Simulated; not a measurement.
## ZnCrF6: which magnetic order is lowest

A self-consistent run ends on one state, which hangs on the start. Several orders of ZnCrF6 are therefore started and their energies compared.

Method: PBEsol with U = 3.5 eV on Cr d; plane-wave spin-polarised DFT, collinear, default PAW files, self-consistent single point.

This is a report of a sequence of runs, with most program output left out.

## (1) The structure

It takes space group R-3 (No. 148, trigonal). Conventional cell: a = 4.928 Å, b = 4.928 Å, c = 13.377 Å, α = 90.00°, β = 90.00°, γ = 120.00°. Nearest to Zn lie 6 F at 2.02 Å. Nearest to Cr lie 6 F at 1.83 Å. Nearest to F lie 1 Cr at 1.83 Å and 1 Zn at 2.02 Å. Farther neighbours and most contacts between anions are not listed.

Structure file:

```cif
data_structure
_symmetry_space_group_name_H-M 'R-3:H'
_symmetry_Int_Tables_number 148
_cell_length_a 4.9275
_cell_length_b 4.9275
_cell_length_c 13.3774
_cell_angle_alpha 90.000
_cell_angle_beta 90.000
_cell_angle_gamma 120.000
_cell_volume 281.29
loop_
_atom_site_label
_atom_site_type_symbol
_atom_site_symmetry_multiplicity
_atom_site_Wyckoff_symbol
_atom_site_fract_x
_atom_site_fract_y
_atom_site_fract_z
_atom_site_occupancy
Zn1 Zn 3 a 0.00000 0.00000 0.00000 1
Cr1 Cr 3 b 0.33333 0.66667 0.16667 1
F1 F 18 f 0.31123 0.95758 0.08711 1
```

## (2) Run 1 (ferro +)

The first start has every moment pointing the same way.

input.yaml

```yaml
crystal:
  lattice:
    - [2.4637527844, 1.4224483333, 4.4591362984]
    - [-2.4637527844, 1.4224483333, 4.4591362984]
    - [0.0, -2.8448966666, 4.4591362984]
  atoms:
    - { symbol: Zn, position: [0.0, 0.0, 0.0] }
    - { symbol: Cr, position: [0.5, 0.5, 0.5], spin: 3.0 }
    - { symbol: F, position: [0.87047009, 0.26654589, 0.6016679] }
    - { symbol: F, position: [0.6016679, 0.87047009, 0.26654589] }
    - { symbol: F, position: [0.26654589, 0.6016679, 0.87047009] }
    - { symbol: F, position: [0.73345411, 0.3983321, 0.12952991] }
    - { symbol: F, position: [0.3983321, 0.12952991, 0.73345411] }
    - { symbol: F, position: [0.12952991, 0.73345411, 0.3983321] }
magnetization:
  spin_polarized: true
kpoints:
  mp_grid: { grid: [8, 8, 8] }
hamiltonian:
  xc: pbesol
  hubbard:
    sites: [{ species: Cr, l: d, u_eff: 3.5 }]
    projectors: ortho-atomic
scf:
  occupations: { method: fermi_dirac, width: 0.1 }
checkpoint:
  write: ground.run
  compress: false
  write_wavefunctions: false
  write_every: 100000
output:
  write_density: true
  write_potential: true
  elf: true
  volumetric_format: npy
```

Launch:

```bash
$ dft run input.yaml --threads 4 --pin off --max-ram 8192MiB --backend cpu --events-out ev --progress --plain --runs-dir out
```

It took 2.7 min on 4 threads of Intel Xeon Platinum 8559C (Emerald Rapids), shared host; peak memory 5.1 GiB.

Site moment by atom:

| atom | site moment (μB) |
| --- | --- |
| Zn1 | 0.00 |
| Cr2 | 1.66 |
| F3 | -0.01 |
| F4 | -0.01 |
| F5 | -0.01 |
| F6 | -0.01 |
| F7 | -0.01 |
| F8 | -0.01 |

The run ends ferromagnetic, with moments up to 1.66 μB.

Spin density in the ac plane of the conventional cell at fractional y = 0.000, with atoms of Zn and Cr and F within 0.2 Å of it.

Ten even steps from '0' (-0.1 e/Å³) to '9' (2.2 e/Å³), each cell a mean:
```
00000000000000
00000000000000
00000000000000
00000000000000
00000000000000
00000000000000
00000000000000
00000000000000
00000000000000
00000000000000
01000000000000
95100000000017
62000000000035
00000000000000
00000000000000
00000000000000
00000000000000
00000000000000
00000000000000
00000000000000
00000000000000
00000000000000
00000000000000
00000000000000
```
Columns run along a (4.9 Å), rows up along c (13.4 Å), edges of the conventional cell, whose origin can differ from the input's. Atoms in or near the plane, at fractional coordinates: Zn at (0.00, 0.00), Cr at (0.00, 0.50), F at (0.31, 0.09), F at (0.31, 0.42), F at (0.38, 0.75), F at (0.62, 0.25), F at (0.69, 0.58), F at (0.69, 0.91).

Valence density in the ac plane of the conventional cell at fractional y = 0.000, with atoms of Zn and Cr and F within 0.2 Å of it. It is the smooth field of the valence electrons, not physical close to the nuclei.

Values in e/Å³, 24 rows by 14 columns, each cell a mean:
```
14  3  0  0  0  0  0  0  0  1  1  0  1  8
 0  0  0  0  0  0  0  1  4  8  4  1  0  0
 0  0  0  0  0  0  0  1  3  7  4  1  0  0
 0  0  0  0  0  0  0  0  0  1  0  0  0  0
 0  0  0  0  1  2  1  0  0  0  0  0  0  0
 0  0  0  1  7 10  5  1  0  0  0  0  0  0
 0  0  0  1  4  5  3  1  0  0  0  0  0  0
 0  0  0  0  0  0  0  0  0  0  0  0  0  0
 0  0  0  0  0  0  0  0  0  1  1  0  0  0
 0  0  0  0  0  0  0  0  2  7  8  2  0  0
 2  1  0  0  0  0  0  0  2  6  6  2  1  1
15  7  1  0  0  0  0  0  0  1  1  1  3 12
11  4  1  1  2  1  0  0  0  0  0  0  2  8
 1  1  1  6 10  5  1  0  0  0  0  0  0  1
 0  0  1  3  6  3  1  0  0  0  0  0  0  0
 0  0  0  0  0  0  0  0  0  0  0  0  0  0
 0  0  0  0  0  0  0  0  1  1  0  0  0  0
 0  0  0  0  0  0  0  2  7  8  3  0  0  0
 0  0  0  0  0  0  0  2  6  7  3  0  0  0
 0  0  0  0  0  0  0  0  1  1  0  0  0  0
 0  0  0  1  1  1  0  0  0  0  0  0  0  0
 0  0  1  3  8  7  2  0  0  0  0  0  0  0
 1  1  1  2  4  4  1  0  0  0  0  0  0  1
24  5  1  0  0  0  0  0  0  0  0  0  2 15
```
Columns run along a (4.9 Å), rows up along c (13.4 Å), edges of the conventional cell, whose origin can differ from the input's. Atoms in or near the plane, at fractional coordinates: Zn at (0.00, 0.00), Cr at (0.00, 0.50), F at (0.31, 0.09), F at (0.31, 0.42), F at (0.38, 0.75), F at (0.62, 0.25), F at (0.69, 0.58), F at (0.69, 0.91).

ELF in the ac plane of the conventional cell at fractional y = 0.000, with atoms of Zn and Cr and F within 0.2 Å of it. It is the smooth field of the valence electrons, not physical close to the nuclei.

Ten even steps from '0' (0.00) to '9' (0.88), each cell a mean:
```
00100003665210
10000028988621
00000026888730
00001111465310
00257763000000
01598787200000
00488886100000
00024431000000
00000001467520
00000005888851
32100005887733
98311101465249
85357741000158
12687883000011
02788861000000
00244310000000
00000014665200
00000058879720
00000048889720
00011113564200
00367741000000
01688885000000
01378884000011
00124430000100
```
Columns run along a (4.9 Å), rows up along c (13.4 Å), edges of the conventional cell, whose origin can differ from the input's. Atoms in or near the plane, at fractional coordinates: Zn at (0.00, 0.00), Cr at (0.00, 0.50), F at (0.31, 0.09), F at (0.31, 0.42), F at (0.38, 0.75), F at (0.62, 0.25), F at (0.69, 0.58), F at (0.69, 0.91).

## (3) Order 2, typed as antiferro q=(0,1/2,1/2) +−

Wavevectors q are in fractions of the reciprocal vectors of the first cell as typed.

Opposed moments come next; the k mesh has the same density, so that energies compare.

To compare like with like, the orbital state of the lowest run so far is carried over.

The cell is doubled to 16 atoms to hold this order.

input.yaml

```yaml
crystal:
  lattice:
    - [2.4637527844, 1.4224483333, 4.4591362984]
    - [-4.9275055688, 2.8448966666, 8.9182725968]
    - [-2.4637527844, -1.4224483333, 8.9182725968]
  atoms:
    - { symbol: Zn, position: [0.0, 0.0, 0.0] }
    - { symbol: Zn, position: [0.0, 0.5, 0.0] }
    - { symbol: Cr, position: [0.5, 0.0, 0.5], spin: 3.0 }
    - { symbol: Cr, position: [0.5, 0.5, 0.5], spin: -3.0 }
    - { symbol: F, position: [0.87047009, 0.832438995, 0.6016679] }
    - { symbol: F, position: [0.87047009, 0.332438995, 0.6016679] }
    - { symbol: F, position: [0.6016679, 0.3019621, 0.26654589] }
    - { symbol: F, position: [0.6016679, 0.8019621, 0.26654589] }
    - { symbol: F, position: [0.26654589, 0.865598905, 0.87047009] }
    - { symbol: F, position: [0.26654589, 0.365598905, 0.87047009] }
    - { symbol: F, position: [0.73345411, 0.134401095, 0.12952991] }
    - { symbol: F, position: [0.73345411, 0.634401095, 0.12952991] }
    - { symbol: F, position: [0.3983321, 0.6980379, 0.73345411] }
    - { symbol: F, position: [0.3983321, 0.1980379, 0.73345411] }
    - { symbol: F, position: [0.12952991, 0.167561005, 0.3983321] }
    - { symbol: F, position: [0.12952991, 0.667561005, 0.3983321] }
magnetization:
  spin_polarized: true
kpoints:
  mp_grid: { grid: [8, 4, 8] }
hamiltonian:
  xc: pbesol
  hubbard:
    occupation_matrices:
      a1_more:
        matrix:
          - [0.3016, 0.0, 0.0, 0.0, 0.0]
          - [0.0, 0.5955, 0.0, 0.2959, -0.0736]
          - [0.0, 0.0, 0.5955, -0.0736, -0.2959]
          - [0.0, 0.2959, -0.0736, 0.7238, 0.0]
          - [0.0, -0.0736, -0.2959, 0.0, 0.7238]
      a1_less:
        matrix:
          - [0.1882, 0.0, 0.0, 0.0, 0.0]
          - [0.0, 0.2399, 0.0, -0.0602, 0.0202]
          - [0.0, 0.0, 0.2399, 0.0202, 0.0602]
          - [0.0, -0.0602, 0.0202, 0.1811, 0.0]
          - [0.0, 0.0202, 0.0602, 0.0, 0.1811]
    sites:
      - { site: 2, l: d, u_eff: 3.5, starting_ns: [{ spin: up, occupation_matrix: a1_more }, { spin: down, occupation_matrix: a1_less }] }
      - { site: 3, l: d, u_eff: 3.5, starting_ns: [{ spin: up, occupation_matrix: a1_less }, { spin: down, occupation_matrix: a1_more }] }
    projectors: ortho-atomic
scf:
  occupations: { method: fermi_dirac, width: 0.1 }
  lower_state_search: "off"
checkpoint:
  write: ground.run
  compress: false
  write_wavefunctions: false
  write_every: 100000
```

Run time: 56 s. Hardware: 4 threads; peak memory 3.1 GiB.

Site moment by atom:

| atom | site moment (μB) |
| --- | --- |
| Zn1 | 0.00 |
| Zn2 | 0.00 |
| Cr3 | 1.66 |
| Cr4 | -1.66 |
| F5 | -0.01 |
| F6 | 0.01 |
| F7 | -0.01 |
| F8 | 0.01 |
| F9 | 0.00 |
| F10 | 0.00 |
| F11 | 0.00 |
| F12 | 0.00 |
| F13 | -0.01 |
| F14 | 0.01 |
| F15 | -0.01 |
| F16 | 0.01 |

The run ends antiferromagnetic, with moments up to 1.66 μB, 0.236 meV an atom above the first run in free energy.

## (4) Start 3: antiferro q=(1/2,1/2,1/2) +−

The density is converged from the given moments; the state reached depends on that start.

To compare like with like, the orbital state of the lowest run so far is carried over.

The cell is doubled to 16 atoms to hold this order.

This run holds the same structure in another cell (a 5.289 → 10.579 Å, b 10.579 → 9.361 Å, α 27.8 → 30.5°, β 50.2 → 27.8°, γ 55.5 → 27.8°).

input.yaml, the sections that differ from step 3:

```yaml
crystal:
  lattice:
    - [4.9275055688, 2.8448966666, 8.9182725968]
    - [0.0, 2.8448966666, 8.9182725968]
    - [2.4637527844, -1.4224483333, 8.9182725968]
  atoms:
    - { symbol: Zn, position: [0.0, 0.0, 0.0] }
    - { symbol: Zn, position: [0.5, 0.0, 0.0] }
    - { symbol: Cr, position: [0.75, 0.5, 0.5], spin: 3.0 }
    - { symbol: Cr, position: [0.25, 0.5, 0.5], spin: -3.0 }
    - { symbol: F, position: [0.00112815, 0.26654589, 0.6016679] }
    - { symbol: F, position: [0.50112815, 0.26654589, 0.6016679] }
    - { symbol: F, position: [0.73232596, 0.87047009, 0.26654589] }
    - { symbol: F, position: [0.23232596, 0.87047009, 0.26654589] }
    - { symbol: F, position: [0.39720395, 0.6016679, 0.87047009] }
    - { symbol: F, position: [0.89720395, 0.6016679, 0.87047009] }
    - { symbol: F, position: [0.10279605, 0.3983321, 0.12952991] }
    - { symbol: F, position: [0.60279605, 0.3983321, 0.12952991] }
    - { symbol: F, position: [0.76767404, 0.12952991, 0.73345411] }
    - { symbol: F, position: [0.26767404, 0.12952991, 0.73345411] }
    - { symbol: F, position: [0.49887185, 0.73345411, 0.3983321] }
    - { symbol: F, position: [0.99887185, 0.73345411, 0.3983321] }
kpoints:
  mp_grid: { grid: [4, 8, 8] }
# magnetization, hamiltonian, scf, checkpoint: as in step 3
```

The job ended after 16 s (4 threads; peak memory 1.5 GiB).

Site moment by atom:

| atom | site moment (μB) |
| --- | --- |
| Zn1 | 0.00 |
| Zn2 | 0.00 |
| Cr3 | 1.66 |
| Cr4 | -1.66 |
| F5 | 0.00 |
| F6 | 0.00 |
| F7 | 0.00 |
| F8 | 0.00 |
| F9 | 0.00 |
| F10 | 0.00 |
| F11 | 0.00 |
| F12 | 0.00 |
| F13 | 0.00 |
| F14 | 0.00 |
| F15 | 0.00 |
| F16 | 0.00 |

The run ends antiferromagnetic, with moments up to 1.66 μB, 0.269 meV an atom above the first run in free energy.

## (5) Start 4: antiferro q=(0,0,1/2) +−

To compare like with like, the orbital state of the lowest run so far is carried over.

The cell is doubled to 16 atoms to hold this order.

This run holds the same structure in another cell (a 10.579 → 5.289 Å, b 9.361 → 5.289 Å, c 9.361 → 10.579 Å, α 30.5 → 55.5°, β 27.8 → 55.5°, γ 27.8 → 55.5°).

input.yaml, the sections that differ from step 4:

```yaml
crystal:
  lattice:
    - [2.4637527844, 1.4224483333, 4.4591362984]
    - [-2.4637527844, 1.4224483333, 4.4591362984]
    - [0.0, -5.6897933332, 8.9182725968]
  atoms:
    - { symbol: Zn, position: [0.0, 0.0, 0.0] }
    - { symbol: Zn, position: [0.0, 0.0, 0.5] }
    - { symbol: Cr, position: [0.5, 0.5, 0.25], spin: 3.0 }
    - { symbol: Cr, position: [0.5, 0.5, 0.75], spin: -3.0 }
    - { symbol: F, position: [0.87047009, 0.26654589, 0.30083395] }
    - { symbol: F, position: [0.87047009, 0.26654589, 0.80083395] }
    - { symbol: F, position: [0.6016679, 0.87047009, 0.133272945] }
    - { symbol: F, position: [0.6016679, 0.87047009, 0.633272945] }
    - { symbol: F, position: [0.26654589, 0.6016679, 0.435235045] }
    - { symbol: F, position: [0.26654589, 0.6016679, 0.935235045] }
    - { symbol: F, position: [0.73345411, 0.3983321, 0.064764955] }
    - { symbol: F, position: [0.73345411, 0.3983321, 0.564764955] }
    - { symbol: F, position: [0.3983321, 0.12952991, 0.366727055] }
    - { symbol: F, position: [0.3983321, 0.12952991, 0.866727055] }
    - { symbol: F, position: [0.12952991, 0.73345411, 0.19916605] }
    - { symbol: F, position: [0.12952991, 0.73345411, 0.69916605] }
kpoints:
  mp_grid: { grid: [8, 8, 4] }
# magnetization, hamiltonian, scf, checkpoint: as in step 4
```

Run time: 47 s. Hardware: 4 threads; peak memory 3.1 GiB; 3.1 min of CPU time.

The run ends antiferromagnetic, with moments up to 1.66 μB, 0.146 meV an atom above the first run in free energy.

## (6) Energies of the orders

Lowest of the starts tried; no proof of the ground state. Ranking, by row:

| typed order | final state | order kept | energy over the lowest (meV an atom) | energy (meV a magnetic atom) | largest moment (μB) | net moment (μB a cell) | atoms |
| --- | --- | --- | --- | --- | --- | --- | --- |
| ferro + | ferromagnetic | yes | 0 | 0 | 1.66 | 2 | 8 |
| antiferro q=(0,0,1/2) +- | antiferromagnetic | yes | 0.146 | 1.17 | 1.656 | 0 | 16 |
| antiferro q=(0,1/2,1/2) +- | antiferromagnetic | yes | 0.236 | 1.885 | 1.655 | 0 | 16 |
| antiferro q=(1/2,1/2,1/2) +- | antiferromagnetic | yes | 0.269 | 2.152 | 1.656 | 0 | 16 |

## (7) Against a Heisenberg model

Couplings from a run on the lowest state (constrained moments), for some of the shells:

| pair | distance (Å) | mean J (meV) | range within the shell (meV) |
| --- | --- | --- | --- |
| Cr–Cr | 4.93 | 0.0579 | 0 |
| Cr–Cr | 5.29 | 0.183 | 0 |
| Cr–Cr | 7.23 | -0.00112 | 0 |
| Cr–Cr | 8.53 | 4.1e-4 | 0 |
| Cr–Cr | 8.75 | 3.5e-4 | 0 |
| Cr–Cr | 9.36 | 3.0e-5 | 0 |
| Cr–Cr | 9.86 | -3.0e-5 | 0 |
| Cr–Cr | 10.58 | 3.3e-4 | 0 |

With E = −Σ J e·e over ordered pairs, summed pair by pair out to 11.18 Å, the orders cost (meV a magnetic atom):

| typed order | self-consistent | from the couplings |
| --- | --- | --- |
| ferro + | 0.0 | 0.0 |
| antiferro q=(0,0,1/2) +- | 1.2 | 1.2 |
| antiferro q=(0,1/2,1/2) +- | 1.9 | 1.9 |
| antiferro q=(1/2,1/2,1/2) +- | 2.2 | 2.2 |

## (8) What came out

```json
{
  "lowest state found": "ferromagnetic (typed ferro +)",
  "largest site moment in that state": "1.66 μB",
  "net moment a cell in that state": "2 μB",
  "next state": "antiferromagnetic, 1.17 meV a magnetic atom higher"
}
```

**Reading.** Of the runs that finished, the ferromagnetic state from the start «ferro +» lies lowest, with moments up to 1.66 μB, 1.2 meV a magnetic atom below the next, an antiferromagnetic state. The two lowest states lie so close that the mesh, the functional or spin–orbit coupling could swap them. The moments on Cr change by no more than 1 % between the orders, so they keep their size. The couplings rank the orders as the self-consistent runs do; the largest miss is 0.0530 meV, on an order at 1.88 meV. These are free energies at a smearing of 0.1 eV.

**Limits.** Only the starts of this study were tried; further patterns, canted and longer-period orders are not in the ranking. The cell is a computed entry of a database, at its computed volume; whether it is the phase that this substance takes at low temperature was not checked, so the results belong to this structure alone.

[Logs and program files are shortened in this print: banners, set-up blocks, solver, clock and traceback lines can be left out without a mark of their own.]

[Logs are printed without paths, hosts, clocks, repeated set-up lines and the standing remarks that a program may print on its own settings, such as how far it seeks lower states.]

[Hosts, paths, dates, database ids (printed as entryN), source tags and the programs' standing remarks are cut or masked in the printed files.]

[Where a cell is said to come from a database of computed structures, the database is the Materials Project.]
